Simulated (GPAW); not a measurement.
# Energy-loss spectra of MgO (Periclase) at finite momentum

What would EELS show for MgO (Periclase) at finite q? The cell comes from an older database entry, whose edges can differ from later determinations, mostly by under a per cent.

Main program and level: GPAW 26.7.0; DFT, PBE, plane-wave PAW (GPAW data sets), scalar-relativistic, RPA, finite momentum transfer.

The database entry behind the starting cell differs from later determinations by our own check (about 0.1 % long), so it need not match the best structure at ambient conditions.

## Step 1: The structure

It takes space group Fm-3m (No. 225, cubic). The conventional cell has a = 4.217 Å, b = 4.217 Å, c = 4.217 Å, α = 90.00°, β = 90.00°, γ = 90.00°. Mg has 6 O at 2.11 Å nearest. Nearest to O lie 6 Mg at 2.11 Å. Farther neighbours and most contacts between anions are not listed.

## Step 2: Ground state

First the ground state: is it a metal or has it a gap?

This step: DFT, PBE, plane-wave PAW (GPAW data sets), scalar-relativistic, ground state (GPAW 26.7.0).

gs.py reads:

```python
from ase import Atoms
from ase.dft.bandgap import bandgap
from gpaw import GPAW, PW, FermiDirac

atoms = Atoms(['Mg', 'O'],
              cell=[[0.000000000000, 2.108500000000, 2.108500000000],
                    [2.108500000000, 0.000000000000, 2.108500000000],
                    [2.108500000000, 2.108500000000, 0.000000000000]],
              scaled_positions=[[0.000000000000, 0.000000000000, 0.000000000000],
                                [0.500000000000, 0.500000000000, 0.500000000000]],
              pbc=[True, True, True])
atoms.calc = GPAW(mode=PW(500), xc='PBE', kpts={'size': (9, 9, 9), 'gamma': True},
                  occupations=FermiDirac(0.05), maxiter=150, txt='gs.txt')
print('energy (eV)', atoms.get_potential_energy())
print('Fermi level (eV)', atoms.calc.get_fermi_level())
print('valence electrons', atoms.calc.get_number_of_electrons())
print('gap (eV)', bandgap(atoms.calc, output=None)[0])
print('direct gap (eV)', bandgap(atoms.calc, direct=True, output=None)[0])
atoms.calc.write('gs.gpw')
```

Launch:

```
$ OMP_NUM_THREADS=1 python gs.py
```

Numbers of over 12 decimals in the logs are rounded to 6 here.

What it wrote:

```text
__  _  _
 | _ |_)|_||  |
 |__||  | ||/\| - 26.7.0

Versions:
  Python: 3.12.14
  ASE:    3.29.0
  Numpy:  2.5.5
  Scipy:  1.18.1
  Libxc:  7.0.0

Input parameters:
  mode=PW(ecut=500.0),
  kpts=MonkhorstPack(size=(9, 9, 9), gamma=True),
  maxiter=150,
  occupations=Occupations(name='fermi-dirac', width=0.05, fixmagmom=False),
  xc=XC(name='PBE')

Diagonalizing LCAO Hamiltonian
Converting LCAO to pw mode

[...]
|          1 |       -34.291 |     2.000 |
|          2 |       -34.291 |     2.000 |
[...]
|         10 |        28.565 |     0.000 |
|         11 |        29.146 |     0.000 |

Gap: 4.742 eV
Transition (v -> c):
  (s=0, k=0, n=7, [0.00, 0.00, 0.00]) -> (s=0, k=0, n=8, [0.00, 0.00, 0.00])
No difference between direct/indirect transitions

--- standard output ---
energy (eV) -11.783487
Fermi level (eV) 5.770402
valence electrons 16.0
gap (eV) 4.742006
direct gap (eV) 4.742006
[key lines of the parts left out:]
Converged in 8 steps
Free energy:     -11.783487
dipole moment: (-6.047430, -6.047430, -6.047430)  # |e|*Ang
```

The job ended after 4 s (1 thread of Arm Neoverse V2, shared host; peak memory 0.13 GiB).

This step gave:

```
energy                 : -11.78 eV
Fermi energy           : 5.770 eV
gap on the k-mesh      : 4.742 eV
direct gap on the mesh : 4.742 eV
electrons              : 16
```

There is a gap, 4.74 eV on this mesh (points off the mesh can give less).

## Step 3: Bands for the response

The response needs many more empty bands than the density does.

This step: DFT, PBE, plane-wave PAW (GPAW data sets), scalar-relativistic, bands at fixed density (GPAW 26.7.0).

nscf.py reads:

```python
from ase.dft.bandgap import bandgap
from gpaw import GPAW, FermiDirac

calc = GPAW('gs.gpw').fixed_density(kpts={'size': (14, 14, 14), 'gamma': True}, nbands=27, convergence={'bands': 21},
                                    occupations=FermiDirac(0.001), txt='nscf.txt')
print('gap (eV)', bandgap(calc, output=None)[0])
print('direct gap (eV)', bandgap(calc, direct=True, output=None)[0])
print('top band over the Fermi level (eV)', min(calc.get_eigenvalues(kpt=k)[20] for k in range(len(calc.get_ibz_k_points()))) - calc.get_fermi_level())
calc.write('full.gpw', mode='all')
```

Launch:

```
$ OMP_NUM_THREADS=1 python nscf.py
```

What it wrote:

```text
Diagonalizing LCAO Hamiltonian
Converting LCAO to pw mode
convergence criteria:
- Maximum integral of absolute [eigenst]ate change: 4e-08 eV^2 / valence electron
maximum number of iterations: 150

SCF iterations
|iter     |      energy | eigst |  dens |
|iter:   1||             | +2.93 |       |
|iter:   2||             | +1.06 |       |
|iter:   3||             | -0.52 |       |
|iter:   4||             | -2.77 |       |
|iter:   5||             | -4.19 |       |
|iter:   6||             | -6.55 |       |
|iter:   7||             | -7.62c|       |
SCF steps: 7
  __  _  _
 | _ |_)|_||  |
 |__||  | ||/\| - 26.7.0

Versions:
  Python: 3.12.14
  ASE:    3.29.0
  Numpy:  2.5.5
  Scipy:  1.18.1
  Libxc:  7.0.0

Input parameters:
  mode=PW(ecut=500.0),
  convergence={'bands': 21},
  gpts=array([16, 16, 16]),
  kpts=MonkhorstPack(size=(14, 14, 14), gamma=True),
  maxiter=150,
  nbands=27,
  occupations=Occupations(name='fermi-dirac', width=0.001, fixmagmom=False),
  parallel={},
  xc=XC(name='PBE')

--- standard output ---
gap (eV) 4.742006
direct gap (eV) 4.742006
top band over the Fermi level (eV) 35.058690
```

Elapsed: 15 s, on 1 thread; peak memory 0.16 GiB.

## Step 4: Loss at finite momentum

The inverse dielectric function at finite momentum is what electrons and inelastic X-rays measure.

This step: DFT, PBE, plane-wave PAW (GPAW data sets), scalar-relativistic, RPA, finite momentum transfer (GPAW 26.7.0).

eels.py reads:

```python
import numpy as np
from gpaw.response.df import DielectricFunction

df = DielectricFunction('full.gpw', frequencies={'type': 'nonlinear', 'domega0': 0.03, 'omega2': 8},
                        ecut=60,
                        eta=0.2,
                        nbands=21,
                        txt='df.txt')
for i, q_c in enumerate([[0.0714285714, 0.0000000000, 0.0000000000], [0.2857142857, 0.0000000000, 0.0000000000], [0.5000000000, 0.0000000000, 0.0000000000]]):
    df.get_eels_spectrum(xc='RPA', q_c=np.array(q_c), filename=f'eels_{i}.csv')
```

Launch:

```
$ OMP_NUM_THREADS=1 python eels.py
```

What it wrote:

```text
Using integrator: PointIntegrator
NonLinearFrequencyDescriptor(from 0.000 to 116.147 eV, 553 points)
Nonperiodic BCs:  [False False False]
Using integrator: PointIntegrator
NonLinearFrequencyDescriptor(from 0.000 to 116.147 eV, 553 points)
Nonperiodic BCs:  [False False False]

Calculating chi0 body with:
    Ground state adapter containing:
    Number of spins: 1
    Number of kpoints: 2744
    Number of irreducible kpoints: 104
    Number of completely occupied states: 8
    Number of partially occupied states: 8

    Linear response parametrization:
    q_c: [0.0714285714, 0.0, 0.0]
    Number of frequency points: 553
    Planewave cutoff: 60.0
    Number of bands: 21
    Number of planewaves: 15
    Broadening (eta): 0.2

Integrating chi0 body.

Symmetries of q_c:
    Direct symmetries (Uq -> q): 6
    Indirect symmetries (TUq -> q): 0
In total 6 allowed symmetries.

560 groups of equivalent kpoints. 79.591837% reduction.

Integral kind: spectral function
```

The job ended after 12 s (1 thread; peak memory 0.21 GiB).

Numbers from this step:

| Item | Value |
| --- | --- |
| centre of weight of the strongest loss peak in the window | 23.33 eV |

The loss function −Im 1/ε(q,E) has structure finer than the step of the table below, so its rows give means over 1 eV, whole bins alone (the curve runs from 0 to 29.9 eV). Peaks (eV: height): q = 0.18 Å⁻¹ 20.2: 1.28, 24.0: 1.86; q = 0.74 Å⁻¹ 15.3: 0.518, 24.0: 1.43; q = 1.29 Å⁻¹ 15.6: 0.449, 24.2: 0.953.

The momentum lies along (-0.58, 0.58, 0.58). The loss function −Im 1/ε(q,E) by energy loss; means over each step:

| energy loss (eV) | q = 0.18 Å⁻¹ | q = 0.74 Å⁻¹ | q = 1.29 Å⁻¹ |
| --- | --- | --- | --- |
| 1 | 8.7e-4 | 6.0e-4 | 3.7e-4 |
| 2 | 0.00185 | 0.00124 | 7.5e-4 |
| 3 | 0.00317 | 0.00198 | 0.00117 |
| 4 | 0.00579 | 0.00294 | 0.00166 |
| 5 | 0.0252 | 0.00465 | 0.00228 |
| 6 | 0.0569 | 0.0103 | 0.00329 |
| 7 | 0.0750 | 0.0310 | 0.00502 |
| 8 | 0.0922 | 0.0635 | 0.00854 |
| 9 | 0.149 | 0.0865 | 0.0200 |
| 10 | 0.186 | 0.133 | 0.0569 |
| 11 | 0.197 | 0.186 | 0.103 |
| 12 | 0.325 | 0.200 | 0.145 |
| 13 | 0.388 | 0.237 | 0.167 |
| 14 | 0.381 | 0.342 | 0.197 |
| 15 | 0.348 | 0.492 | 0.370 |
| 16 | 0.404 | 0.438 | 0.409 |
| 17 | 0.431 | 0.362 | 0.307 |
| 18 | 0.433 | 0.366 | 0.282 |
| 19 | 0.632 | 0.593 | 0.411 |
| 20 | 1.10 | 0.723 | 0.466 |
| 21 | 1.08 | 0.861 | 0.515 |
| 22 | 1.38 | 1.09 | 0.593 |
| 23 | 1.75 | 1.35 | 0.760 |
| 24 | 1.80 | 1.40 | 0.896 |
| 25 | 1.46 | 1.15 | 0.818 |
| 26 | 1.05 | 0.908 | 0.618 |
| 27 | 0.704 | 0.760 | 0.570 |
| 28 | 0.528 | 0.589 | 0.485 |
| 29 | 0.433 | 0.494 | 0.419 |

## Step 5: What came out

| Property | Result |
| --- | --- |
| centre of weight of the strongest loss peak in the window (loss at finite momentum, q = 0.18 per Å) | 23.3 eV |

In words: At q = 0.18 Å⁻¹ the loss function has distinct maxima near 13.3 eV, 20.2 eV and 24.0 eV. Loss at finite momentum: the centre of weight of the main loss peak, taken over the points above half height, moves from 23.3 eV at q = 0.18 Å⁻¹ to 24.3 eV at 1.29 Å⁻¹. Heights and fine structure depend on the k-mesh and the broadening typed. The window ends at 30 eV, and stronger loss can lie above it. Excitons are missing, and the PBE gap sets the onset of loss too low as a rule.

[Machine, clock and banner lines and Python warnings are left out of the logs.]

[Logs are printed without paths, hosts, clocks, repeated set-up lines and the standing remarks that a program may print on its own settings, such as how far it seeks lower states.]

[Hosts, paths, dates, database ids (printed as entryN), source tags and the programs' standing remarks are cut or masked in the printed files.]
